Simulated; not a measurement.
## Charge state +1 of H_S in SrAl2S4 (Cccm)

Aim: the structure, spin and electronic states of H_S in SrAl2S4 (Cccm) with charge +1. The model is a cell of 56 host atoms with 1 S taken out and 1 H put in.

Main program and level: unnamed code; plane-wave PAW DFT, PBEsol; relaxation and single points of a defect supercell at fixed charge in a uniform background.

## (1) Set-up

The cell holds 56 atoms: 8 Sr, 16 Al, 31 S and 1 H. Its edges and angles: a = 14.695 Å, b = 11.978 Å, c = 11.937 Å, α = 75.8°, β = 52.2°, γ = 52.0°. It derives from SrAl2S4 (space group Cccm). Nearest the centre at fractional (0.324, 0.676, 0.591): H26 at 0.00 Å, Al13 at 2.25 Å, Al10 at 2.29 Å, Sr6 at 3.07 Å, Sr2 at 3.07 Å, S30 at 3.27 Å, S29 at 3.42 Å, S31 at 3.63 Å. The cell carries charge +1.

Known beforehand: the electronic dielectric constant, (5.15, 4.65, 4.64), and the static one, (9.32, 8.46, 7.92), from a response run on this crystal (DFPT, PBEsol) at that run's own cell.

The cell's shortest repeat is 11.8 Å.

## (2) Geometry, PBEsol

Random displacements of about 0.05 Å break the site symmetry at the start, so that the relaxation can reach a distorted minimum if there is one. Forces are taken at the zone centre alone. The cell holds 1 electron fewer than the neutral one, with a uniform background that keeps it neutral on the whole.

File qp1.relax_smeared/input.yaml:

```yaml
crystal:
  lattice:
    - [0.0, 10.36681709, 10.41477452]
    - [5.91708563, 0.0, 10.41477452]
    - [5.91708563, 10.36681709, 0.0]
  atoms:
    - { symbol: Sr, position: [0.375, 0.875, 0.125] }
    - { symbol: Sr, position: [0.375, 0.875, 0.625] }
    - { symbol: Sr, position: [0.875, 0.375, 0.125] }
    - { symbol: Sr, position: [0.875, 0.375, 0.625] }
    - { symbol: Sr, position: [0.125, 0.625, 0.375] }
    - { symbol: Sr, position: [0.125, 0.625, 0.875] }
    - { symbol: Sr, position: [0.625, 0.125, 0.375] }
    - { symbol: Sr, position: [0.625, 0.125, 0.875] }
    - { symbol: Al, position: [0.11860939, 0.88139061, 0.11981368] }
    - { symbol: Al, position: [0.11860939, 0.88139061, 0.61981368] }
    - { symbol: Al, position: [0.61860939, 0.38139061, 0.11981368] }
    - { symbol: Al, position: [0.61860939, 0.38139061, 0.61981368] }
    - { symbol: Al, position: [0.38139061, 0.61860939, 0.38018632] }
    - { symbol: Al, position: [0.38139061, 0.61860939, 0.88018632] }
    - { symbol: Al, position: [0.88139061, 0.11860939, 0.38018632] }
    - { symbol: Al, position: [0.88139061, 0.11860939, 0.88018632] }
    - { symbol: Al, position: [0.36981368, 0.13018632, 0.36860939] }
    - { symbol: Al, position: [0.36981368, 0.13018632, 0.86860939] }
    - { symbol: Al, position: [0.86981368, 0.63018632, 0.36860939] }
    - { symbol: Al, position: [0.86981368, 0.63018632, 0.86860939] }
    - { symbol: Al, position: [0.13018632, 0.36981368, 0.13139061] }
    - { symbol: Al, position: [0.13018632, 0.36981368, 0.63139061] }
    - { symbol: Al, position: [0.63018632, 0.86981368, 0.13139061] }
    - { symbol: Al, position: [0.63018632, 0.86981368, 0.63139061] }
    - { symbol: S, position: [0.32363615, 0.67636385, 0.09106717] }
    - { symbol: H, position: [0.32363615, 0.67636385, 0.59106717] }
    - { symbol: S, position: [0.82363615, 0.17636385, 0.09106717] }
    - { symbol: S, position: [0.82363615, 0.17636385, 0.59106717] }
    - { symbol: S, position: [0.17636385, 0.82363615, 0.40893283] }
    - { symbol: S, position: [0.17636385, 0.82363615, 0.90893283] }
    - { symbol: S, position: [0.67636385, 0.32363615, 0.40893283] }
    - { symbol: S, position: [0.67636385, 0.32363615, 0.90893283] }
    - { symbol: S, position: [0.34106717, 0.15893283, 0.07363615] }
    - { symbol: S, position: [0.34106717, 0.15893283, 0.57363615] }
    - { symbol: S, position: [0.84106717, 0.65893283, 0.07363615] }
    - { symbol: S, position: [0.84106717, 0.65893283, 0.57363615] }
    - { symbol: S, position: [0.15893283, 0.34106717, 0.42636385] }
    - { symbol: S, position: [0.15893283, 0.34106717, 0.92636385] }
    - { symbol: S, position: [0.65893283, 0.84106717, 0.42636385] }
    - { symbol: S, position: [0.65893283, 0.84106717, 0.92636385] }
    - { symbol: S, position: [0.41743096, 0.91743096, 0.33256904] }
    - { symbol: S, position: [0.41743096, 0.91743096, 0.83256904] }
    - { symbol: S, position: [0.91743096, 0.41743096, 0.33256904] }
    - { symbol: S, position: [0.91743096, 0.41743096, 0.83256904] }
    - { symbol: S, position: [0.08256904, 0.08256904, 0.16743096] }
    - { symbol: S, position: [0.08256904, 0.08256904, 0.66743096] }
    - { symbol: S, position: [0.58256904, 0.58256904, 0.16743096] }
    - { symbol: S, position: [0.58256904, 0.58256904, 0.66743096] }
    - { symbol: S, position: [0.08256904, 0.58256904, 0.16743096] }
    - { symbol: S, position: [0.08256904, 0.58256904, 0.66743096] }
    - { symbol: S, position: [0.58256904, 0.08256904, 0.16743096] }
    - { symbol: S, position: [0.58256904, 0.08256904, 0.66743096] }
    - { symbol: S, position: [0.41743096, 0.41743096, 0.33256904] }
    - { symbol: S, position: [0.41743096, 0.41743096, 0.83256904] }
    - { symbol: S, position: [0.91743096, 0.91743096, 0.33256904] }
    - { symbol: S, position: [0.91743096, 0.91743096, 0.83256904] }
  host:
    repeats: [1, 1, 1]
    atoms:
      - { symbol: Sr, position: [0.375, 0.875, 0.125] }
      - { symbol: Sr, position: [0.375, 0.875, 0.625] }
      # ... 54 more atoms of the perfect host
total_charge: 1
basis:
  ecutwfc: 420
  xc_grid: 2
hamiltonian:
  xc: pbesol
kpoints:
  mp_grid: { grid: [1, 1, 1] }
scf:
  occupations: { method: fermi_dirac, width: 0.01 }
  max_iter: 100
output:
  forces: true
  charged_corrections:
    epsilon: [5.15, 4.65, 4.64]
    static_epsilon: [9.32, 8.46, 7.92]
    defect_position: [0.323636, 0.676364, 0.591067]
relax:
  f_tol: 0.01
  max_steps: 80
  random_displacement: { amplitude: 0.05, seed: 7396 }
checkpoint:
  write: "../qp1.relax_smeared.run"
  compress: false
  write_wavefunctions: true
  write_every: 100000
```

On the command line:

```bash
> dft run input.yaml --threads 4 --pin off --max-ram 7536MiB --backend cpu --events-out ev --progress --plain --runs-dir out
```

Numbers of over 12 decimals in the logs are rounded to 6 here.

The log of the run:

```text
[... repeated set-up lines and file paths are left out, and long positions are rounded to six places ...]
Engine: dft, aarch64-unknown-linux-gnu
Pseudopotentials: kind: paw
Pseudopotential: Sr, paw, valence charge 10, recommended cutoff 420 eV (normal), Sr.paw
Pseudopotential: Al, paw, valence charge 3, recommended cutoff 420 eV (normal), Al.paw
Pseudopotential: S, paw, valence charge 6, recommended cutoff 420 eV (normal), S.paw
Pseudopotential: H, paw, valence charge 1, recommended cutoff 420 eV (normal), H.paw
Functional definition: PBEsol
  exchange = pbesol_x
  correlation = pbesol_c
Crystal: 56 atoms, lattice volume = 1277.713 Å³
Basis set: ecut = 420 eV, 24919 PW (Γ), exchange–correlation on 200×162×160 points (8 copies of the dense FFT grid, shifted against one another)
Bands: 213, of which v1, the nominal top of the filled ones, is band 157 counted from 1 (156 counted from 0)
Symmetry: 1 space group operations
k-points: 1
Non-local potential: Sr, projectors of the file, l = 0: 3, l = 1: 2, l = 2: 2
Non-local potential: Al, projectors of the file, l = 0: 2, l = 1: 2, l = 2: 1
Non-local potential: S, projectors of the file, l = 0: 2, l = 1: 2, l = 2: 2
Non-local potential: H, projectors of the file, l = 0: 2, l = 1: 1
PAW form: soft (Blöchl's): semilocal exchange-correlation on the pseudo side does not see the compensation charge
PAW frozen core: Sr, regenerated for the run's functional, and the local potential with it (the file was generated under x = pbe(κ = 0.804, μ = 0.219515), c = pbe(β = 0.066725))
PAW frozen core: Al, regenerated for the run's functional, and the local potential with it (the file was generated under x = pbe(κ = 0.804, μ = 0.219515), c = pbe(β = 0.066725))
PAW frozen core: S, regenerated for the run's functional, and the local potential with it (the file was generated under x = pbe(κ = 0.804, μ = 0.219515), c = pbe(β = 0.066725))
PAW one-centre angular grid: Sr, 110 points (default); XC on 64 Gauss nodes
PAW one-centre angular grid: Al, 110 points (default); XC on 64 Gauss nodes
PAW one-centre angular grid: S, 110 points (default); XC on 64 Gauss nodes
PAW one-centre angular grid: H, 110 points (default); XC on 64 Gauss nodes
Initial density: superposition of atomic densities (neutral atoms scaled as one to the charged cell's electrons: chi_scale 0, normalization atom), corrected by the library's trained network
Initial wavefunctions: pseudopotential atomic-orbital guess
Functional: x = pbesol(κ = 0.804, μ = 0.123457), c = pbesol(β = 0.046)
SCF iter   1: F=—  HF=-63862.341729 eV  |F-HF|=—  |Δ(HF+E_count)|=         —  Δρ=3.73e-3  dr2=4.91e-1  ethr=1.77e-3  ⟨swp⟩=8.0  Hψ=1144  notcnv=0  defer=32
preconditioner: auto → Resta (q_TF=auto, 2.159 Å⁻¹)  ε∞=3.5  [insulator: Δε(μ)=2.895 eV  Ē_g=11.319 eV  σ=0.010 eV  W_gap=1.00  n_scr=192 (ndim 8)  ℏωp=17.9 eV  f_vac=0.036  D(μ)=0.00/eV (n_scr^D=0)  ε∞_Penn≈3.5]
SCF iter   2: F=—  HF=-63862.206607 eV  |F-HF|=—  |Δ(HF+E_count)|=   1.35e-1  Δρ=1.63e-3  dr2=1.05e-1  ethr=1.56e-4  ⟨swp⟩=3.0  Hψ=321  notcnv=0  defer=50
SCF iter   3: F=—  HF=-63862.174333 eV  |F-HF|=—  |Δ(HF+E_count)|=   3.23e-2  Δρ=5.22e-4  dr2=6.24e-3  ethr=3.34e-5  ⟨swp⟩=4.0  Hψ=326  notcnv=0  defer=50
SCF iter   4: F=—  HF=-63862.173292 eV  |F-HF|=—  |Δ(HF+E_count)|=   1.04e-3  Δρ=1.44e-4  dr2=4.82e-4  ethr=1.99e-6  ⟨swp⟩=3.0  Hψ=267  notcnv=0  defer=50
SCF iter   5: F=—  HF=-63862.174494 eV  |F-HF|=—  |Δ(HF+E_count)|=   1.20e-3  Δρ=4.64e-5  dr2=5.95e-5  ethr=1.54e-7  ⟨swp⟩=2.0  Hψ=307  notcnv=0  defer=50
SCF iter   6: F=—  HF=-63862.174514 eV  |F-HF|=—  |Δ(HF+E_count)|=   2.01e-5  Δρ=1.78e-5  dr2=9.80e-6  ethr=1.90e-8  ⟨swp⟩=2.0  Hψ=285  notcnv=0  defer=50
SCF iter   7: F=-63862.174523 eV  HF=-63862.174521 eV  |F-HF|=1.10e-6  |Δ(HF+E_count)|=   7.51e-6  Δρ=6.23e-6  dr2=1.13e-6  ethr=7.96e-10  ⟨swp⟩=4.0  Hψ=680  notcnv=0
SCF 1 converged in 7 iterations: F = -63862.174523 eV  dr2 = 1.13e-6
  greatest PAW one-centre occupation: 0.986 electrons in one spin orbital (limit 2), on the Sr atom at site 7 (counted from 0), in its partial waves of l = 0
relax step   1: F+E_penalty+E_count = -63862.17452259 eV  Δ(F+E_penalty+E_count) = +0.000e0 eV  max|allowed force component| = 1.532e0 eV/Å  Δτ_max = 0.0000 Å  (7 SCF iters, dr2 threshold 2.50e-6 eV, accepted)
[... the SCF cycles and remarks between the steps are left out from here to the last step ...]
relax step   2: F+E_penalty+E_count = -63863.07699479 eV  Δ(F+E_penalty+E_count) = -9.025e-1 eV  max|allowed force component| = 1.175e0 eV/Å  Δτ_max = 0.1962 Å  (5 SCF iters, dr2 threshold 1.00e-4 eV, accepted)
relax step   3: F+E_penalty+E_count = -63863.43665585 eV  Δ(F+E_penalty+E_count) = -3.597e-1 eV  max|allowed force component| = 6.488e-1 eV/Å  Δτ_max = 0.1950 Å  (4 SCF iters, dr2 threshold 8.63e-5 eV, accepted)
relax step   4: F+E_penalty+E_count = -63863.59100645 eV  Δ(F+E_penalty+E_count) = -1.544e-1 eV  max|allowed force component| = 2.116e-1 eV/Å  Δτ_max = 0.1969 Å  (4 SCF iters, dr2 threshold 1.00e-4 eV, accepted)
relax step   5: F+E_penalty+E_count = -63863.63984286 eV  Δ(F+E_penalty+E_count) = -4.884e-2 eV  max|allowed force component| = 7.497e-2 eV/Å  Δτ_max = 0.1371 Å  (6 SCF iters, dr2 threshold 4.76e-6 eV, accepted)
relax step   6: F+E_penalty+E_count = -63863.64432008 eV  Δ(F+E_penalty+E_count) = -4.477e-3 eV  max|allowed force component| = 2.922e-2 eV/Å  Δτ_max = 0.0338 Å  (6 SCF iters, dr2 threshold 5.98e-7 eV, accepted)
relax step   7: F+E_penalty+E_count = -63863.64481493 eV  Δ(F+E_penalty+E_count) = -4.949e-4 eV  max|allowed force component| = 1.593e-2 eV/Å  Δτ_max = 0.0107 Å  (5 SCF iters, dr2 threshold 1.07e-7 eV, accepted)
SCF iter   1: F=—  HF=-63863.643813 eV  |F-HF|=—  |Δ(HF+E_count)|=         —  Δρ=1.09e-4  dr2=2.37e-4  ethr=1.05e-6  ⟨swp⟩=5.0  Hψ=480  notcnv=0  defer=50
SCF iter   2: F=—  HF=-63863.643812 eV  |F-HF|=—  |Δ(HF+E_count)|=   1.08e-6  Δρ=5.39e-5  dr2=4.33e-5  ethr=7.53e-8  ⟨swp⟩=2.0  Hψ=376  notcnv=0  defer=50
SCF iter   3: F=—  HF=-63863.644910 eV  |F-HF|=—  |Δ(HF+E_count)|=   1.10e-3  Δρ=1.20e-5  dr2=1.87e-6  ethr=1.38e-8  ⟨swp⟩=2.0  Hψ=283  notcnv=0  defer=50
SCF iter   4: F=—  HF=-63863.644910 eV  |F-HF|=—  |Δ(HF+E_count)|=   7.33e-8  Δρ=2.57e-6  dr2=1.46e-7  ethr=5.97e-10  ⟨swp⟩=2.0  Hψ=257  notcnv=0  defer=50
SCF iter   5: F=-63863.644910 eV  HF=-63863.644910 eV  |F-HF|=2.09e-8  |Δ(HF+E_count)|=   8.68e-8  Δρ=8.76e-7  dr2=2.06e-8  ethr=3.18e-11  ⟨swp⟩=4.0  Hψ=625  notcnv=0
SCF 8 converged in 5 iterations: F = -63863.644910 eV  dr2 = 2.06e-8
relax step   8: F+E_penalty+E_count = -63863.64491030 eV  Δ(F+E_penalty+E_count) = -9.537e-5 eV  max|allowed force component| = 7.581e-3 eV/Å  Δτ_max = 0.0039 Å  (5 SCF iters, accepted)
NSCF: frozen V_eff on 1 k-points
the band table was solved once a step of the walk had ended and its energy, with any forces and stress, was formed, with the checks that follow a solve (1104 applications of the Hamiltonian). They found nothing against the state; [...]
SCF converged after 5 iterations
Free energy (F): -63863.644910 eV
Harris-Foulkes:  -63863.644910 eV  (|F-HF|=2.09e-8)
Internal energy: -63863.644910 eV  (E = F + TS)
E sigma→0 (E₀):  -63863.644910 eV
Fermi energy:    5.945534 eV
--- Per-component energies (eV) ---
  E_band       = -1020.781888
  E_kinetic    = 5674.812038
  E_local      = -10426.244601  (includes V_loc(G=0)·N_el)
  E_nonlocal   = 2672.550426
  E_hartree    = 3049.011722
  E_xc         = -5003.147831
  E_vxc        = -4492.826428  (∫ρ·V_xc dr)
  E_paw        = -46542.884095  (= ΣΔE_a)
  E_vpaw       = -547.094108  (= ΣTr[D̂ρ^β])
  E_aug_tail   = -0.001149  (compensation charges beyond the density's cutoff)
  E_ewald      = -13291.042853
  E_core_change = 3.301432  (= ΣΔE_core)
  E_smearing   = -0.000000  (= −TS)
  E_closure    = -0.000000  (closes the sum)
  E_deformation_potential = 12.131267  (in the stress; not in F)
  Σ components = -63863.644910   (vs F -63863.644910, Δ=0.00e0)
--- Forces (eV/Å), atoms counted from 1 ---
  atom   1  Sr    -0.00066279    -0.00144300     0.00015057
  atom   2  Sr     0.00147606     0.00014558     0.00033422
  [... 3 atoms left out ...]
  atom   6  Sr     0.00141890     0.00069112    -0.00023723
  [... 3 atoms left out ...]
  atom  10  Al     0.00496326    -0.00350573     0.00008651
  [... 1 atom left out ...]
  atom  12  Al    -0.00238517     0.00214902     0.00010027
  atom  13  Al    -0.00351355    -0.00758140    -0.00003920
  [... 12 atoms left out ...]
  atom  26  H     -0.00134239     0.00579348    -0.00050039
  [... 2 atoms left out ...]
  atom  29  S     -0.00010507     0.00304391    -0.00026450
  atom  30  S     -0.00146955     0.00027996     0.00029661
  atom  31  S      0.00194896    -0.00230250     0.00012803
  [... 14 atoms left out ...]
  atom  46  S      0.00132322    -0.00079691     0.00055116
  [... 10 atoms left out ...]
  max |Σ_I F_I| component: 2.73e-5 eV/Å
--- Charged-cell corrections in eV (Makov–Payne, q = +1.000 e, ε = [9.320, 8.460, 7.920]) ---
  F (periodic)     = -63863.644910  (uncorrected; the corrections below are reported, never added to it)
  E_corr1          = +0.223219  (monopole, q²α_M/2ε̄L, of the cell on which ε is isotropic)
  F Makov-Payne    = -63863.421691  (F + E_corr1; no measured alignment; for a localised charge, not one spread in a band: unchecked)
  no potential alignment in this run, which stands beside a crystal: run the host's input off dft write-host-input, and read the two finished runs by dft place-levels (neither reads a slab, a wire or a sheet, whose cell leaves a vacuum)
--- Band table (eV) ---
  k-point 0: bands = ["-29.3211", "-29.3209", "-29.1535", "-29.1532", [... 205 left out ...] "10.5228", "10.5296", "10.5962", "10.6208"]
--- Relaxed structure (8 steps of the walk, 8 accepted, 0 SCFs on fresh bases) ---
  F+E_penalty+E_count = -63863.64491030 eV   max|allowed force component| = 7.581e-3 eV/Å
  atoms:
    - { symbol: Sr, position: [0.377497, 0.875813, 0.120405] }
    - { symbol: Sr, position: [0.376198, 0.884326, 0.630107] }
    [... 3 atoms left out ...]
    - { symbol: Sr, position: [0.116095, 0.624266, 0.890196] }
    [... 3 atoms left out ...]
    - { symbol: Al, position: [0.109549, 0.890937, 0.611256] }
    [... 1 atom left out ...]
    - { symbol: Al, position: [0.623157, 0.377288, 0.617356] }
    - { symbol: Al, position: [0.367632, 0.632855, 0.381877] }
    [... 12 atoms left out ...]
    - { symbol: H, position: [0.289864, 0.710668, 0.556477] }
    [... 2 atoms left out ...]
    - { symbol: S, position: [0.168131, 0.832338, 0.402827] }
    - { symbol: S, position: [0.181492, 0.818946, 0.899072] }
    - { symbol: S, position: [0.679008, 0.321441, 0.407432] }
    [... 14 atoms left out ...]
    - { symbol: S, position: [0.089044, 0.074936, 0.665598] }
    [... 10 atoms left out ...]
```

Run time: 50 s. Hardware: 4 threads of Arm Neoverse V1, shared host; peak memory 1.3 GiB; 3 min of CPU time.

Relaxation path:

| step | energy less that of the first step (eV) | largest force component (eV/Å) |
| --- | --- | --- |
| 1 | 0.0000 | 1.5315 |
| 2 | -0.9025 | 1.1752 |
| 3 | -1.2621 | 0.6488 |
| 4 | -1.4165 | 0.2116 |
| 5 | -1.4653 | 0.0750 |
| 6 | -1.4698 | 0.0292 |
| 7 | -1.4703 | 0.0159 |
| 8 | -1.4704 | 0.0076 |

The atoms that moved most (Å, from the sites as typed, ahead of the random displacement, the mean shift of all atoms taken out):

| atom | dx | dy | dz | length |
| --- | --- | --- | --- | --- |
| H26 | -0.002 | -0.706 | 0.001 | 0.706 |
| Al10 | 0.006 | -0.180 | 0.000 | 0.180 |
| Al13 | 0.094 | -0.123 | 0.000 | 0.155 |
| Sr6 | 0.086 | 0.068 | -0.105 | 0.152 |
| Sr2 | 0.085 | 0.068 | 0.105 | 0.151 |
| S29 | 0.015 | -0.146 | 0.000 | 0.147 |
| S53 | 0.099 | 0.051 | 0.019 | 0.113 |
| S47 | 0.098 | 0.051 | -0.018 | 0.112 |

The largest force component ends at 0.0076 eV/Å, within the tolerance of 0.01 eV/Å. The energy fell by 1.47 eV, counted from the randomly displaced start.

Neighbours of H26 at the end:

| atom | distance (Å) |
| --- | --- |
| Al13 | 1.800 |
| Al10 | 1.905 |
| S29 | 2.861 |
| S46 | 3.413 |
| S56 | 3.413 |
| Sr2 | 3.496 |
| Sr6 | 3.498 |
| S47 | 3.545 |
| S53 | 3.545 |
| S41 | 3.595 |
| S50 | 3.597 |

(Continued in part 2 of 2.)

[Logs are printed without paths, hosts, clocks, repeated set-up lines and the standing remarks that a program may print on its own settings, such as how far it seeks lower states.]

[Hosts, paths, dates, database ids (printed as entryN), source tags and the programs' standing remarks are cut or masked in the printed files.]

[A defect's name tells the site on which it was built; relaxed atoms can leave that site.]

[For some hosts the program warned that the k-mesh of the response run may be too coarse for force constants and the static dielectric constant; such warnings are not shown here.]
